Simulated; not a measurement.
# The self-interstitial Zn_i (6-fold void) in ZnO (P6_3mc) at charge −1, part 2 of 2

How does the lattice of ZnO (P6_3mc) respond to Zn_i (6-fold void) at charge −1, and which states lie at the filling edge? The model is a cell of 72 host atoms with 1 Zn put in.

Plane-wave PAW DFT, r2SCAN; relaxation and single points of a defect supercell at fixed charge in a uniform background.

So far: Starting point; Relaxation, r2SCAN.

## 3. Levels and charges at this geometry

Level of this step: plane-wave PAW DFT, r2SCAN; single point of a charged defect supercell on the structure relaxed with r2SCAN; PAW set soft_1.

The relaxed structure is kept and the sampling changed to a 2×2×2 shifted mesh. This run also reports how far each state near the gap is spread, and the spin density at the nuclei.

The sampling is now a 2×2×2 shifted mesh.

qm1_M1.point/input.yaml reads:

```yaml
crystal:
  checkpoint: "../qm1_M1.relax.run"
  host: checkpoint
total_charge: -1
basis:
  ecutwfc: 500
  xc_grid: 2
hamiltonian:
  xc: r2scan
  pseudopotentials: { kind: paw, paw: { folder: soft_1 } }
kpoints:
  mp_grid: { grid: [2, 2, 2], shift: [0.5, 0.5, 0.5] }
magnetization:
  spin_polarized: true
  initial_magnetization: 1
  spin_locking: { lock_magnetization: hard }
scf:
  occupations: { method: fermi_dirac, width: 0.01 }
  max_iter: 60
output:
  forces: true
  eigenvalues: true
  charged_corrections:
    epsilon: [5.3, 5.3, 5.34]
    static_epsilon: [10.07, 10.07, 10.93]
    defect_position: [0.666667, 0.666667, 0.095078]
  eigenstates: { localisation: true }
  populations: true
  efg: {}
checkpoint:
  read: "../qm1_M1.relax.run"
  write: "../qm1_M1.point.run"
  compress: false
  write_wavefunctions: false
  write_every: 100000
```

The run is started by

```sh
> dft run input.yaml --threads 4 --pin off --max-ram 15073MiB --backend cpu --events-out ev --progress --plain --runs-dir out
```

Numbers of over 12 decimals in the logs are rounded to 6 here.

Output:

```text
[...]
crystal.checkpoint: the structure is that of <dir>, a `relax` run, at its step 14: its result, under r2scan at a charge of -1 e; 73 atoms read, 0 with a starting moment; crystal.structure_sha256 for this input is
[...]
Crystal: 73 atoms, lattice volume = 850.248 Å³
Basis set: ecut = 500 eV, 21561 PW (Γ), exchange–correlation on 144×144×160 points (8 copies of the dense FFT grid, shifted against one another)
Bands: 404, of which v1, the nominal top of the filled ones, is band 331 counted from 1 (330 counted from 0)
Symmetry: 1 space group operations
[...]
k-points: 4 of 8 (time reversal used)
[...]
Stability of the state it starts from, as read at its close in the collinear treatment: not read, because the mixer in use, unlike msr1, does not test its closes by its own steps (another_mixer); its run was given moments
Starting moments: Σ|m| = 1 μB on 73 of 73 sites; this step starts from the density that it was given
[...]
SCF iter  12: F=-143529.756249 eV  HF=-143529.756249 eV  |F-HF|=1.27e-8  |Δ(HF+E_count)|=   6.57e-8  Δρ=1.00e-6 (↑9.04e-7 ↓1.00e-6)  dr2=2.26e-8  dr2_τ=1.32e-10  dr2_m=6.22e-10  M=1.000 μB ∫|m|=1.057 μB  ethr=1.37e-11  ⟨swp⟩=5.0  Hψ=10304  notcnv=0
SCF 1 converged in 12 iterations: F = -143529.756249 eV  dr2 = 2.26e-8
[...]
this state was not tested for a lower state beside it, because the mixer in use, unlike msr1, does not test its closes by its own steps (another_mixer; see scf.mixing.algorithm and scf.lower_state_search)
SCF converged after 12 iterations
Magnetization: 1.0000 μB (331.0000 up, 330.0000 down)
Absolute magnetization: 1.0713 μB (∫|ρ↑−ρ↓|, with the PAW one-centre terms)
[...]
Per-site moments (μB) at R_I (Å): [(0.0022787, 0.809187), (0.00182709, 0.810346), (0.00812991, 0.805338), [... 70 left out ...]
Free energy (F): -143529.756249 eV
[...]
Internal energy: -143529.756249 eV  (E = F + TS)
E sigma→0 (E₀):  -143529.756249 eV
Fermi energy:    9.796870 (↑ 10.202773, ↓ 9.287045) eV
[...]
--- Forces (eV/Å), atoms counted from 1 ---
  atom   1  Zn     0.02894302     0.00939261     0.03939543
  atom   2  Zn    -0.00890599    -0.02964890    -0.00783446
  [... 31 atoms left out ...]
  atom  34  Zn    -0.01227357    -0.00243760    -0.14952061
  [... 1 atom left out ...]
  atom  36  O      0.07256257     0.03987238    -0.09570035
  [... 10 atoms left out ...]
  atom  47  O      0.05558820    -0.08948328     0.11400062
  [... 10 atoms left out ...]
  atom  58  Zn     0.08531742    -0.01915905    -0.01256015
  [... 1 atom left out ...]
  atom  60  O     -0.11106219     0.05977645    -0.09567383
  [... 4 atoms left out ...]
  atom  65  Zn     0.05058330    -0.01910769     0.05423294
  atom  66  Zn     0.02770128     0.05907506    -0.06218428
  [... 1 atom left out ...]
  atom  68  O      0.03046488    -0.07994312    -0.10615583
  [... 2 atoms left out ...]
  atom  71  O     -0.08432435    -0.00284875     0.09355410
  [... 1 atom left out ...]
  atom  73  Zn     0.04104711    -0.00387080     0.08909217
  max |Σ_I F_I| component: 1.78e-2 eV/Å
--- PAW observables at the nuclei: V_zz in 10²¹ V/m², potentials from the cell's mean, atoms counted from 1 ---
  [... 66 lines on atoms farther from the defect left out ...]
  atom  34  Zn V_zz =    +8.141762   η = 0.4519   by run symmetry: allowed
            electrostatic potential = -3945.569286 V   contact ρ = 169879.809649 e/Å³   contact ρ_s (e/Å³): all electrons +1.349112, valence +1.321656
  [... 2 lines on atoms farther from the defect left out ...]
  atom  36  O  V_zz =    -4.425638   η = 0.1716   by run symmetry: allowed
[...]
atom  47  O  V_zz =    -3.227749   η = 0.5006   by run symmetry: allowed
[...]
atom  58  Zn V_zz =    +4.402573   η = 0.0760   by run symmetry: allowed
[...]
atom  60  O  V_zz =    +1.701958   η = 0.8430   by run symmetry: allowed
[...]
atom  65  Zn V_zz =    -3.277030   η = 0.8259   by run symmetry: allowed
[...]
atom  66  Zn V_zz =    +4.852546   η = 0.0927   by run symmetry: allowed
[...]
atom  68  O  V_zz =    +1.779012   η = 0.9698   by run symmetry: allowed
[...]
atom  71  O  V_zz =    -0.477307   η = 0.5136   by run symmetry: allowed
[...]
atom  73  Zn V_zz =    -7.681656   η = 0.6135   by run symmetry: allowed
[...]
F Makov-Payne    = n/a  (the rows are of the electrons' constant alone; dft place-levels tells what screens the charge)
[...]
--- Band table (eV; the first three rows and the last of 8) ---
[...]
[... further k-points left out ...]
--- Löwdin populations: 73 sites ---
  site symbol       q [e]    m [muB]
     0     Zn     10.5460     0.0223
     1     Zn     10.5426     0.0184
  [... 31 atoms left out ...]
    33     Zn     10.7940     0.0368
  [... 1 atom left out ...]
    35      O      7.3325     0.0309
  [... 10 atoms left out ...]
    46      O      7.3230     0.0348
  [... 10 atoms left out ...]
    57     Zn     10.5827     0.0014
  [... 1 atom left out ...]
    59      O      7.3217     0.0175
  [... 4 atoms left out ...]
    64     Zn     10.5634     0.0188
    65     Zn     10.5923     0.0089
  [... 1 atom left out ...]
    67      O      7.3216     0.0155
  [... 2 atoms left out ...]
    70      O      7.3258     0.0108
  [... 1 atom left out ...]
    72     Zn     11.1654     0.0765
  spilling = 0.009521 (of n_electrons = 661.000000)
```

Elapsed: 8.1 min, on 4 threads of Arm Neoverse V2, shared host; peak memory 8.3 GiB.

In the SCF lines HF is the Harris–Foulkes energy and dr2 the Hartree energy of the density residual, in eV; the loop may stop once dr2 is under the threshold and the program's other checks hold. Hψ counts applications of the Hamiltonian.

Under r2SCAN at a 2×2×2 shifted mesh the largest force component on this structure is 0.15 eV/Å, so it isn't at rest in these settings.

From eigenstates.tsv, first k-point; energies on the run's zero. The participation number counts the atoms that a state is spread over, of 73; bands count from 0.

```tsv
spin	band	energy (eV)	occupation	participation	largest share on	share
down	324	6.756	1.00	52.2	O16	0.04
down	325	6.782	1.00	51.4	O35	0.04
down	326	6.804	1.00	50.0	O72	0.05
down	327	6.889	1.00	57.5	O8	0.03
down	328	7.007	1.00	50.7	O32	0.04
down	329	8.865	1.00	12.8	Zn73	0.20
down	330	9.925	0.00	62.5	Zn73	0.04
down	331	10.567	0.00	58.8	Zn57	0.03
down	332	10.784	0.00	60.9	Zn33	0.03
down	333	11.161	0.00	55.7	Zn6	0.03
down	334	11.493	0.00	57.3	Zn73	0.03
up	325	6.767	1.00	51.3	O35	0.04
up	326	6.788	1.00	49.9	O72	0.05
up	327	6.873	1.00	57.0	O8	0.03
up	328	6.992	1.00	50.5	O32	0.04
up	329	8.678	1.00	11.6	Zn73	0.21
up	330	9.858	1.00	64.3	Zn34	0.03
up	331	10.530	0.00	58.8	Zn57	0.03
up	332	10.741	0.00	60.5	Zn33	0.03
up	333	11.100	0.00	56.2	Zn65	0.03
up	334	11.451	0.00	56.4	Zn73	0.04
up	335	11.582	0.00	54.8	Zn73	0.04
```

Löwdin populations of the atoms near the centre, and their excess over far atoms of the same element, which can also hold differences between inequivalent host sites (the log counts sites from 0):

```tsv
atom	distance from the centre (Å)	electrons	excess
Zn73	0.60	11.165	0.627
O68	2.10	7.322	-0.005
O60	2.10	7.322	-0.005
Zn58	2.14	10.583	0.044
Zn66	2.15	10.592	0.054
Zn34	2.37	10.794	0.255
O71	2.51	7.326	-0.001
Zn65	2.54	10.563	0.025
```

The atoms' spheres hold 0.46 of the 1 μB, none over 0.04 μB.

Contact couplings A = (2/3) μ0 ge μB gN μN ρs / (2S h), for each element's most abundant magnetic isotope:

```tsv
atom	isotope	distance from the centre (Å)	contact spin density (e/Å³)	A (MHz)
Zn73	67Zn	0.60	4.19	173.8
Zn34	67Zn	2.37	1.35	56.0
O3	17O	6.07	0.576	-51.7
O4	17O	4.99	0.562	-50.5
O51	17O	5.17	0.493	-44.3
O20	17O	3.87	0.490	-44.0
O19	17O	6.08	0.489	-43.9
O27	17O	6.07	0.454	-40.8
Zn1	67Zn	5.17	0.963	40.0
O56	17O	6.50	0.442	-39.7
```

From the caveats of place-levels on the r2SCAN run of this state at a 2×2×2 shifted mesh, each cut to its opening words:

- charge −1 (1 μB): it parts from the run at its places by a charge that spreads by about 4.1 Å along one vector (1.5 Å or more is wide), by its potential at epsilon [5.3, 5.3, [...]
- charge −1 (1 μB): a band-filling correction moves a carrier to the host's band edge, which changes its energy by -1.524 eV
- charge −1 (1 μB): its alignment with the host at atomic sites is doubtful: the mean over the far sites moves by -0.0832 eV from their farther parts to their nearer, more than [...]
- charge −1 (1 μB): the far atoms show a dipole or second moment of the defect's charge, for which the correction takes or leaves out 0.053 eV: further moments aren't read, and [...]
- charge −1 (1 μB): its displacements don't fall off away from the defect: farther atoms stand 0.054 Å off the host's places
- charge −1 (1 μB): its moments are held at its close (magnetization.spin_locking), by a field of 0.090 eV a Bohr magneton, and its energy and levels are of the state that this [...]
- charge −1 (1 μB): flagged: stability check not made

## 4. Outcome

* charge: −1
* total moment: 1.00 μB, locked in the input
* energy gained in the first finished relaxation of this state as set up: 3.74 eV, from the start as set up
* largest displacement from the places given at the start: 0.87 Å
* neighbours of Zn73: O 1.97, O 2.19, O 2.23, Zn 2.29, Zn 2.49, Zn 2.49 Å
* states at the filling edge: highest filled above lowest empty

What this shows: At charge −1 the cell relaxes by 3.74 eV from its start (a figure that depends in part on that start) in its first finished relaxation; after the last one (r2SCAN) atoms stand up to 0.87 Å from the places given at the start. place-levels (r2SCAN) holds charge −1 at 1 μB, and puts (0/−1) at 2.21 eV (with band filling) above the valence top, with a gap of 1.23 eV. The energy fell by 3.742 eV from the randomly displaced start; against the sites as typed, O36 ends farthest off, by 0.87 Å, once the mean shift is taken out. Zn73 ends 0.60 Å from where it was put, so the defect's name tells the start alone. Against a neutral run at the same places, place-levels reads the difference in charge as wide (4.06 Å where it is widest against the cell, wide from 1.46 Å); the carrier so read can be that of either run. Under r2SCAN at a 2×2×2 shifted mesh, the highest filled level lies above the lowest empty one, over k-points or spin channels, under a smearing of 0.01 eV. Under r2SCAN at a 2×2×2 shifted mesh, the place-levels run that reads this state adds a band-filling term of -1.52 eV, which it does where it finds carriers beyond a band edge of the host. Under r2SCAN the spin or a carrier reads as spread out; as far as it is, those hyperfine couplings shrink as the cell grows and aren't those of a centre alone. Limits: r2SCAN makes the gap too small and tends to spread out bound carriers; force components of up to 0.15 eV/Å remain in a run at the final settings.

[Logs are printed without paths, hosts, clocks, repeated set-up lines and the standing remarks that a program may print on its own settings, such as how far it seeks lower states.]

[Hosts, paths, dates, database ids (printed as entryN), source tags and the programs' standing remarks are cut or masked in the printed files.]

[A defect's name tells the site on which it was built; relaxed atoms can leave that site.]

[For some hosts the program warned that the k-mesh of the response run may be too coarse for force constants and the static dielectric constant; such warnings are not shown here.]
